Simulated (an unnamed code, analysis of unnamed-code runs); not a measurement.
# AlN (P6_3mc):Mg_Al (−1), core-level shifts

Aim: core-level binding energies of the atoms next to Mg_Al in AlN (P6_3mc), against far atoms. Model: a cell of 72 host atoms with 1 Al taken out and 1 Mg put in, relaxed beforehand.

Calculated with the unnamed code; plane-wave PAW DFT, PBE; single point of a charged defect supercell with a full core hole on one atom; PAW set soft_1.

## Step 1: Set-up

The cell holds 72 atoms: 35 Al, 36 N and 1 Mg. Cell: a = 9.389 Å, b = 9.389 Å, c = 10.035 Å, α = 90.0°, β = 90.0°, γ = 120.0°. It derives from AlN (space group P6_3mc). Nearest the centre at fractional (0.444, 0.556, 0.500): Mg34 at 0.01 Å, N35 at 2.03 Å, N43 at 2.03 Å, N11 at 2.03 Å, N40 at 2.06 Å, Al37 at 3.10 Å, Al33 at 3.10 Å, Al45 at 3.10 Å. The cell carries charge −1.

As a file:

```xyz
72
Lattice="9.3893 0.0000 0.0000 -4.6946 8.1313 0.0000 0.0000 0.0000 10.0348" Properties=species:S:1:pos:R:3 pbc="T T T"
Al    1.5635    0.9055    2.5043
Al   -0.0128    1.8169    5.0023
N     1.5635    0.9039    4.4242
N    -0.0002    1.7953    1.9008
Al    1.5635    0.9072    7.5109
Al   -0.0035    1.8033   10.0286
N     1.5635    0.9022    9.4318
N    -0.0023    1.8076    6.9334
Al   -0.0127    3.6081    2.5066
Al   -1.5639    4.5036    5.0023
N    -0.1069    3.5537    4.3747
N    -1.5763    4.5253    1.9008
Al    0.0056    3.6187    7.5349
Al   -1.5711    4.5184   10.0286
N    -0.0156    3.6064    9.4606
N    -1.5667    4.5174    6.9334
Al   -1.5652    6.3244    2.5043
Al   -3.1312    7.2286    5.0073
N    -1.5665    6.3252    4.4242
N    -3.1312    7.2286    1.9107
Al   -1.5636    6.3235    7.5109
Al   -3.1312    7.2286   10.0258
N    -1.5680    6.3261    9.4318
N    -3.1312    7.2286    6.9282
Al    4.6893    0.9019    2.5116
Al    3.1397    1.8169    5.0023
N     4.6899    0.9022    4.4253
N     3.1271    1.7953    1.9008
Al    4.6928    0.9039    7.5120
Al    3.1305    1.8033   10.0286
N     4.6960    0.9057    9.4332
N     3.1292    1.8076    6.9334
Al    3.1396    3.6081    2.5066
Mg    1.5635    4.5181    4.9999
N     3.2338    3.5537    4.3747
N     1.5635    4.5181    1.9146
Al    3.1213    3.6187    7.5349
Al    1.5635    4.5181   10.0166
N     3.1426    3.6064    9.4606
N     1.5635    4.5181    7.0773
Al    1.5635    6.3381    2.5066
Al    0.0123    7.2337    5.0023
N     1.5635    6.4468    4.3747
N    -0.0127    7.2337    1.9008
Al    1.5635    6.3170    7.5349
Al   -0.0041    7.2325   10.0286
N     1.5635    6.3415    9.4606
N    -0.0010    7.2293    6.9334
Al    7.8270    0.9019    2.5116
Al    6.2581    1.8077    4.9993
N     7.8263    0.9022    4.4253
N     6.2581    1.8077    1.9162
Al    7.8234    0.9039    7.5120
Al    6.2581    1.8077   10.0291
N     7.8203    0.9057    9.4332
N     6.2581    1.8077    6.9253
Al    6.2581    3.6192    2.5116
Al    4.6909    4.5036    5.0023
N     6.2581    3.6185    4.4253
N     4.7033    4.5253    1.9008
Al    6.2581    3.6151    7.5120
Al    4.6980    4.5184   10.0286
N     6.2581    3.6115    9.4332
N     4.6937    4.5174    6.9334
Al    4.6921    6.3244    2.5043
Al    3.1147    7.2338    5.0023
N     4.6934    6.3252    4.4242
N     3.1396    7.2337    1.9008
Al    4.6906    6.3235    7.5109
Al    3.1311    7.2325   10.0286
N     4.6950    6.3261    9.4318
N     3.1279    7.2293    6.9334
```

The cell's shortest repeat is 9.4 Å.

## Step 2: A core hole on one atom

The cell is charged (−1), so each hole is a run of its own, at one more unit of charge.

core.qm1.N_a/input.yaml reads:

```yaml
crystal:
  lattice:
    - [9.38927087, 9.0e-08, 0.0]
    - [-4.69463551, 8.13134706, 0.0]
    - [0.0, 0.0, 10.03480661]
  atoms:
    - { symbol: Al, position: [0.22219505995, 0.11135502738, 0.24956057] }
    - { symbol: Al, position: [0.11036359951, 0.22344495475, 0.49849688208] }
    - { symbol: "N", position: [0.22210105215, 0.11116730296, 0.44088825727] }
    - { symbol: "N", position: [0.11037610988, 0.22079037524, 0.18941900637] }
    - { symbol: Al, position: [0.22230365703, 0.11157234507, 0.74848086871] }
    - { symbol: Al, position: [0.110512645, 0.22177285832, 0.99937908153] }
    - { symbol: "N", position: [0.22199259243, 0.1109495471, 0.93991169419] }
    - { symbol: "N", position: [0.11090818348, 0.22230261207, 0.69093543627] }
    - { symbol: Al, position: [0.2205118447, 0.4437274469, 0.24979311765] }
    - { symbol: Al, position: [0.11036525501, 0.55386196568, 0.49849711123] }
    - { symbol: "N", position: [0.20714058649, 0.43704119536, 0.43595445671] }
    - { symbol: "N", position: [0.11037569751, 0.55652784527, 0.18941862584] }
    - { symbol: Al, position: [0.22311319788, 0.44502784117, 0.7508726163] }
    - { symbol: Al, position: [0.11051251556, 0.55568153053, 0.99937898371] }
    - { symbol: "N", position: [0.22009838039, 0.44352004586, 0.94277755221] }
    - { symbol: "N", position: [0.11090820296, 0.55554811121, 0.69093581794] }
    - { symbol: Al, position: [0.22219527958, 0.7777823121, 0.24955995057] }
    - { symbol: Al, position: [0.11100438987, 0.88897339154, 0.49899655407] }
    - { symbol: "N", position: [0.22210107767, 0.77787679977, 0.44088787946] }
    - { symbol: "N", position: [0.11100439542, 0.88897333011, 0.1904116928] }
    - { symbol: Al, position: [0.2223040981, 0.77767375762, 0.74848101701] }
    - { symbol: Al, position: [0.11100403787, 0.88897331372, 0.99910364972] }
    - { symbol: "N", position: [0.22199221801, 0.77798504383, 0.93991191291] }
    - { symbol: "N", position: [0.11100468405, 0.88897325227, 0.6904150743] }
    - { symbol: Al, position: [0.55488334929, 0.11091293765, 0.25029180558] }
    - { symbol: Al, position: [0.44611582661, 0.22344543602, 0.49849722281] }
    - { symbol: "N", position: [0.55497434888, 0.11095851136, 0.44099972228] }
    - { symbol: "N", position: [0.44344956748, 0.22079050627, 0.18941926742] }
    - { symbol: Al, position: [0.5553871492, 0.11116499373, 0.74859333141] }
    - { symbol: Al, position: [0.44429622065, 0.22177292057, 0.99937915537] }
    - { symbol: "N", position: [0.55583654106, 0.11138932345, 0.94004379725] }
    - { symbol: "N", position: [0.44442917784, 0.22230196183, 0.69093572077] }
    - { symbol: Al, position: [0.55625054793, 0.44372717458, 0.24979336411] }
    - { symbol: Mg, position: [0.44433730411, 0.55563922011, 0.49825849074] }
    - { symbol: "N", position: [0.56293598857, 0.43704159507, 0.43595519598] }
    - { symbol: "N", position: [0.44433736807, 0.55563971921, 0.19079364889] }
    - { symbol: Al, position: [0.55495018394, 0.44502745425, 0.75087268857] }
    - { symbol: Al, position: [0.4443374527, 0.55563959611, 0.99818555961] }
    - { symbol: "N", position: [0.55645711042, 0.44352022586, 0.94277732805] }
    - { symbol: "N", position: [0.4443380745, 0.55564081845, 0.70527894041] }
    - { symbol: Al, position: [0.55624998829, 0.7794654754, 0.24979278979] }
    - { symbol: Al, position: [0.44611619364, 0.88961247, 0.4984975165] }
    - { symbol: "N", position: [0.56293582286, 0.792836032, 0.43595417094] }
    - { symbol: "N", position: [0.44344943983, 0.88960176753, 0.18941858655] }
    - { symbol: Al, position: [0.55495052108, 0.77686552871, 0.75087299036] }
    - { symbol: Al, position: [0.44429570198, 0.88946503869, 0.9993788674] }
    - { symbol: "N", position: [0.55645731003, 0.779879206, 0.9427778888] }
    - { symbol: "N", position: [0.44442963294, 0.88906959995, 0.69093583537] }
    - { symbol: Al, position: [0.88906434311, 0.1109129119, 0.25029096713] }
    - { symbol: Al, position: [0.77767086861, 0.22230700977, 0.49819789869] }
    - { symbol: "N", position: [0.88901877177, 0.11095871022, 0.44099905237] }
    - { symbol: "N", position: [0.77767067496, 0.22230662605, 0.19095527259] }
    - { symbol: Al, position: [0.88881312584, 0.11116490927, 0.74859392618] }
    - { symbol: Al, position: [0.77767101514, 0.22230667554, 0.99943619009] }
    - { symbol: N_a, position: [0.8885882268, 0.11138929075, 0.94004405969] }
    - { symbol: "N", position: [0.77767109876, 0.22230680334, 0.69013072993] }
    - { symbol: Al, position: [0.8890643301, 0.44509425413, 0.25029161997] }
    - { symbol: Al, position: [0.77653211605, 0.55386144694, 0.49849738124] }
    - { symbol: "N", position: [0.88901913095, 0.44500314008, 0.44099945984] }
    - { symbol: "N", position: [0.77918698392, 0.55652808426, 0.18941889635] }
    - { symbol: Al, position: [0.88881328012, 0.4445908468, 0.7485938209] }
    - { symbol: Al, position: [0.77820422553, 0.55568148464, 0.99937876793] }
    - { symbol: "N", position: [0.88858822068, 0.4441411062, 0.94004397711] }
    - { symbol: "N", position: [0.77767601358, 0.55554841531, 0.69093605329] }
    - { symbol: Al, position: [0.88862261672, 0.77778245735, 0.24956042403] }
    - { symbol: Al, position: [0.77653240975, 0.88961353326, 0.49849681825] }
    - { symbol: "N", position: [0.88881095427, 0.7778767398, 0.44088801006] }
    - { symbol: "N", position: [0.77918701125, 0.88960107561, 0.18941878268] }
    - { symbol: Al, position: [0.88840573175, 0.77767418025, 0.74848092902] }
    - { symbol: Al, position: [0.77820449733, 0.88946488155, 0.9993790723] }
    - { symbol: "N", position: [0.88902818192, 0.77798509612, 0.93991170664] }
    - { symbol: "N", position: [0.77767553666, 0.88906973913, 0.69093574976] }
basis:
  ecutwfc: 420
  xc_grid: 2
hamiltonian:
  xc: pbe
  pseudopotentials: { kind: paw, core_hole: { N_a: "1s" }, paw: { folder: soft_1 } }
kpoints:
  mp_grid: { grid: [1, 1, 1] }
magnetization:
  spin_polarized: true
  initial_magnetization: 0
  spin_locking: { lock_magnetization: hard }
scf:
  occupations: { method: fermi_dirac, width: 0.01 }
  max_iter: 80
output: {}
```

On the command line:

```
> dft run input.yaml --threads 4 --pin off --max-ram 7536MiB --backend cpu --events-out ev --progress --plain --runs-dir out
```

Numbers of over 12 decimals in the logs are rounded to 6 here.

What it wrote:

```text
[... repeated set-up lines and file paths are left out, and long positions are rounded to six places ...]
Warning: the atoms were moved onto the symmetric positions of the space group found under crystal.symmetry.tolerance 1.0e-5 (fractional; [...]
Engine: dft, aarch64-unknown-linux-gnu
Pseudopotentials: kind: paw
Pseudopotential: Al, paw, valence charge 3, recommended cutoff 420 eV (normal), soft_1/Al.paw
Pseudopotential: N, paw, valence charge 5, recommended cutoff 420 eV (normal), soft_1/N.paw
Pseudopotential: Mg, paw, valence charge 10, recommended cutoff 420 eV (normal), soft_1/Mg.paw
Pseudopotential: N_a, paw, valence charge 6, recommended cutoff 420 eV (normal), soft_1/N.paw, 1s core hole on 1 atom (core spin parallel to the valence's): core energy change +497.568866 eV an atom, in the total energy; [...]
Several datasets of one element share the cell: N, N_a
Functional definition: PBE
  parameter kappa = 0.804
  parameter beta = 0.066725
  exchange = pbe_x(kappa = kappa, mu = beta*pi^2/3)
  correlation = pbe_c(beta = beta)
Crystal: 72 atoms, lattice volume = 766.132 Å³
Basis set: ecut = 420 eV, 14913 PW (Γ), exchange–correlation on 128×128×144 points (8 copies of the dense FFT grid, shifted against one another)
Bands: 220, of which v1, the nominal top of the filled ones, is band 148 counted from 1 (147 counted from 0)
Symmetry: 2 space group operations
Space group: Cm (ITA 8), of the structure as read, at distance tolerance 9.2e-5 Å
k-points: 1
Non-local potential: Al, projectors of the file, l = 0: 2, l = 1: 2, l = 2: 1
Non-local potential: N, projectors of the file, l = 0: 2, l = 1: 2, l = 2: 1
Non-local potential: Mg, projectors of the file, l = 0: 3, l = 1: 2, l = 2: 1
Non-local potential: N_a, projectors of the file, l = 0: 2, l = 1: 2, l = 2: 1
PAW form: soft (Blöchl's): semilocal exchange-correlation on the pseudo side does not see the compensation charge
PAW one-centre angular grid: Al, 110 points (default); XC on 64 Gauss nodes
PAW one-centre angular grid: N, 110 points (default); XC on 64 Gauss nodes
PAW one-centre angular grid: Mg, 110 points (default); XC on 64 Gauss nodes
PAW one-centre angular grid: N_a, 110 points (default); XC on its mesh's 2281 points in the sphere
Initial density: superposition of atomic densities (chi_scale 0.1, normalization cell, long waves kept (reshape's long-wave potential 0.30 eV rms))
Initial wavefunctions: pseudopotential atomic-orbital guess
Functional: x = pbe(κ = 0.804, μ = 0.219515), c = pbe(β = 0.066725)
SCF iter   1: F=—  HF=-34313.238612 eV  |F-HF|=—  |Δ(HF+E_count)|=         —  Δρ=6.85e-2 (↑6.85e-2 ↓6.85e-2)  dr2=1.83e2  dr2_m=5.19e-8  M=0.000 μB ∫|m|=0.000 μB  β_m=0.30  ethr=3.10e-3  ⟨swp⟩=6.0  Hψ=2006  notcnv=0  defer=10
preconditioner: auto → Resta (q_TF=auto, 2.328 Å⁻¹)  ε∞=3.6  [insulator: Δε(μ)=5.164 eV  Ē_g=14.092 eV  σ=0.010 eV  W_gap=1.00  n_scr=162 (ndim 8)  ℏωp=22.8 eV  f_vac=0.000  D(μ)=0.00/eV (n_scr^D=0)  ε∞_Penn≈3.6]
spin=Collinear: Resta preconditioning applied to the charge; magnetization (m = ρ↑ − ρ↓) channel mixes plain (no charge-response kernel on spin).
SCF iter   2: F=—  HF=-34271.485376 eV  |F-HF|=—  |Δ(HF+E_count)|=    4.18e1  Δρ=3.31e-2 (↑3.31e-2 ↓3.30e-2)  dr2=4.50e1  dr2_m=4.94e-2  M=0.000 μB ∫|m|=0.247 μB  β_m=0.43  ethr=3.10e-3  ⟨swp⟩=3.0  Hψ=806  notcnv=0  defer=134
SCF iter   3: F=—  HF=-34259.508100 eV  |F-HF|=—  |Δ(HF+E_count)|=    1.20e1  Δρ=1.42e-2 (↑1.41e-2 ↓1.42e-2)  dr2=3.90e0  dr2_m=8.51e-3  M=0.000 μB ∫|m|=0.304 μB  β_m=0.68  ethr=3.10e-3  ⟨swp⟩=3.0  Hψ=814  notcnv=0  defer=136
SCF iter   4: F=—  HF=-34259.020791 eV  |F-HF|=—  |Δ(HF+E_count)|=   4.87e-1  Δρ=2.04e-3 (↑2.04e-3 ↓2.01e-3)  dr2=1.10e-1  dr2_m=4.24e-3  M=0.000 μB ∫|m|=0.318 μB  β_m=0.69  ethr=1.32e-3  ⟨swp⟩=2.0  Hψ=514  notcnv=0  defer=136
SCF iter   5: F=—  HF=-34259.042674 eV  |F-HF|=—  |Δ(HF+E_count)|=   2.19e-2  Δρ=8.12e-4 (↑8.12e-4 ↓8.03e-4)  dr2=1.27e-2  dr2_m=1.20e-3  M=0.000 μB ∫|m|=0.334 μB  β_m=0.74  ethr=3.70e-5  ⟨swp⟩=3.0  Hψ=674  notcnv=0  defer=136
SCF iter   6: F=—  HF=-34259.047828 eV  |F-HF|=—  |Δ(HF+E_count)|=   5.15e-3  Δρ=3.66e-4 (↑3.66e-4 ↓3.31e-4)  dr2=2.53e-3  dr2_m=2.04e-4  M=0.000 μB ∫|m|=0.343 μB  β_m=0.80  ethr=4.30e-6  ⟨swp⟩=2.0  Hψ=694  notcnv=0  defer=136
SCF iter   7: F=—  HF=-34259.048879 eV  |F-HF|=—  |Δ(HF+E_count)|=   1.05e-3  Δρ=9.09e-5 (↑7.44e-5 ↓9.09e-5)  dr2=1.76e-4  dr2_m=7.73e-6  M=0.000 μB ∫|m|=0.349 μB  β_m=0.82  ethr=8.55e-7  ⟨swp⟩=2.0  Hψ=568  notcnv=0  defer=136
SCF iter   8: F=—  HF=-34259.048946 eV  |F-HF|=—  |Δ(HF+E_count)|=   6.73e-5  Δρ=4.00e-5 (↑4.00e-5 ↓3.50e-5)  dr2=3.83e-5  dr2_m=2.14e-7  M=0.000 μB ∫|m|=0.351 μB  β_m=0.72  ethr=5.94e-8  ⟨swp⟩=2.0  Hψ=592  notcnv=0  defer=136
SCF iter   9: F=—  HF=-34259.049699 eV  |F-HF|=—  |Δ(HF+E_count)|=   7.52e-4  Δρ=5.34e-6 (↑5.29e-6 ↓5.34e-6)  dr2=7.37e-7  dr2_m=2.74e-9  M=0.000 μB ∫|m|=0.351 μB  β_m=0.84  ethr=1.29e-8  ⟨swp⟩=2.0  Hψ=592  notcnv=0  defer=136
SCF iter  10: F=—  HF=-34259.049699 eV  |F-HF|=—  |Δ(HF+E_count)|=   7.75e-7  Δρ=2.13e-6 (↑1.99e-6 ↓2.13e-6)  dr2=1.21e-7  dr2_m=1.13e-9  M=0.000 μB ∫|m|=0.351 μB  β_m=0.79  ethr=3.38e-11  ⟨swp⟩=3.0  Hψ=920  notcnv=0
SCF iter  11: F=—  HF=-34259.049699 eV  |F-HF|=—  |Δ(HF+E_count)|=   8.12e-9  Δρ=8.91e-7 (↑8.91e-7 ↓8.28e-7)  dr2=1.93e-8  dr2_m=3.86e-10  M=0.000 μB ∫|m|=0.351 μB  β_m=0.73  ethr=3.38e-11  ⟨swp⟩=2.0  Hψ=744  notcnv=0
SCF iter  12: F=-34259.049699 eV  HF=-34259.049699 eV  |F-HF|=2.91e-11  |Δ(HF+E_count)|=  8.15e-10  Δρ=2.30e-7 (↑2.30e-7 ↓2.04e-7)  dr2=1.13e-9  dr2_m=5.42e-11  M=0.000 μB ∫|m|=0.351 μB  ethr=6.53e-12  ⟨swp⟩=2.0  Hψ=744  notcnv=0
SCF 1 converged in 12 iterations: F = -34259.049699 eV  dr2 = 1.13e-9
  greatest PAW one-centre occupation: 1.000 electrons in one spin orbital (limit 2), on the Mg atom at site 33 (counted from 0), in its partial waves of l = 0
SCF converged after 12 iterations
Stability checked in part: among states of this total moment the steps that led to this state did not find it unstable. No probe was made; neither looks for a lower state of another moment (fixed_total_moment; see scf.lower_state_search)
Magnetization: 0.0000 μB (148.0000 up, 148.0000 down)
Absolute magnetization: 0.3523 μB (∫|ρ↑−ρ↓|, with the PAW one-centre terms)
Spin contamination: 0.0103 ħ² per cell (⟨S²⟩ above its minimum at these occupations)
Per-site moments (μB) at R_I (Å): [(-4.718500766863391e-5, 0.782782), (-8.515297040418846e-5, 0.762769), (-0.000145256, 0.783131), [... 69 left out ...]
Free energy (F): -34259.049699 eV
Harris-Foulkes:  -34259.049699 eV  (|F-HF|=2.91e-11)
Internal energy: -34259.049699 eV  (E = F + TS)
E sigma→0 (E₀):  -34259.049699 eV
Fermi energy:    9.076317 (↑ 9.072862, ↓ 9.112174) eV
--- Per-component energies (eV) ---
  E_band       = 188.068626
  E_kinetic    = 5721.709173
  E_local      = -9747.237084  (includes V_loc(G=0)·N_el)
  E_nonlocal   = 1793.173833
  E_hartree    = 3598.713798
  E_xc         = -3560.099226
  E_vxc        = -3864.840013  (∫ρ·V_xc dr)
  E_paw        = -21306.362355  (= ΣΔE_a)
  E_vpaw       = -912.195004  (= ΣTr[D̂ρ^β])
  E_aug_tail   = 0.031420  (compensation charges beyond the density's cutoff)
  E_ewald      = -11256.548124
  E_core_change = 497.568866  (= ΣΔE_core)
  E_smearing   = -0.000000  (= −TS)
  E_closure    = -0.000000  (closes the sum)
  Σ components = -34259.049699   (vs F -34259.049699, Δ=0.00e0)
```

The job ended after 11 s (4 threads of Arm Neoverse V2, shared host; peak memory 1.2 GiB; 39 s of CPU time).

In the SCF lines HF is the Harris–Foulkes energy and dr2 the Hartree energy of the density residual, in eV; the loop may stop once dr2 is under the threshold and the program's other checks hold. Hψ counts applications of the Hamiltonian.

## Step 3: The other atoms

The same input with the label on another atom. Differences of total energies between atoms of one element are shifts of the binding energy; the hole's own image term cancels, but its interaction with the images of the charged defect depends on where it sits, and is left in.

| atom | shell | distance (Å) | shift from the farthest atom (eV) | time |
| --- | --- | --- | --- | --- |
| Al37 | 2p | 3.10 | -0.24 | 8.4 s |
| Al54 | 2p | 7.38 | +0.00 | 10 s |
| N35 | 1s | 2.03 | -0.80 | 9 s |
| N36 | 1s | 3.10 | -0.14 | 9.3 s |
| N67 | 1s | 3.66 | -0.09 | 9.1 s |
| N55 | 1s | 6.51 | +0.00 | 11 s |

## Step 4: Outcome

- shift of N 1s on N35, 2.0 Å from the centre: -0.80 eV
- shift of Al 2p on Al37, 3.1 Å from the centre: -0.24 eV
- shift of N 1s on N36, 3.1 Å from the centre: -0.14 eV
- shift of N 1s on N67, 3.7 Å from the centre: -0.09 eV

In words: The largest shift is -0.80 eV, on N35: a lower binding energy, as for an atom that has gained charge or whose hole is screened by the defect's electrons. Total-energy differences hold the final-state screening. The far atom is only some ångströms off, so it stands for the bulk roughly; holes see their images. Limits: sampling at the zone centre alone can move energies of charged and open-shell states by tenths of an eV or more in cells of this size; PBE makes the gap too small and tends to spread out bound carriers.

[Logs are printed without paths, hosts, clocks, repeated set-up lines and the standing remarks that a program may print on its own settings, such as how far it seeks lower states.]

[Hosts, paths, dates, database ids (printed as entryN), source tags and the programs' standing remarks are cut or masked in the printed files.]

[For some hosts the program warned that the k-mesh of the response run may be too coarse for force constants and the static dielectric constant; such warnings are not shown here.]
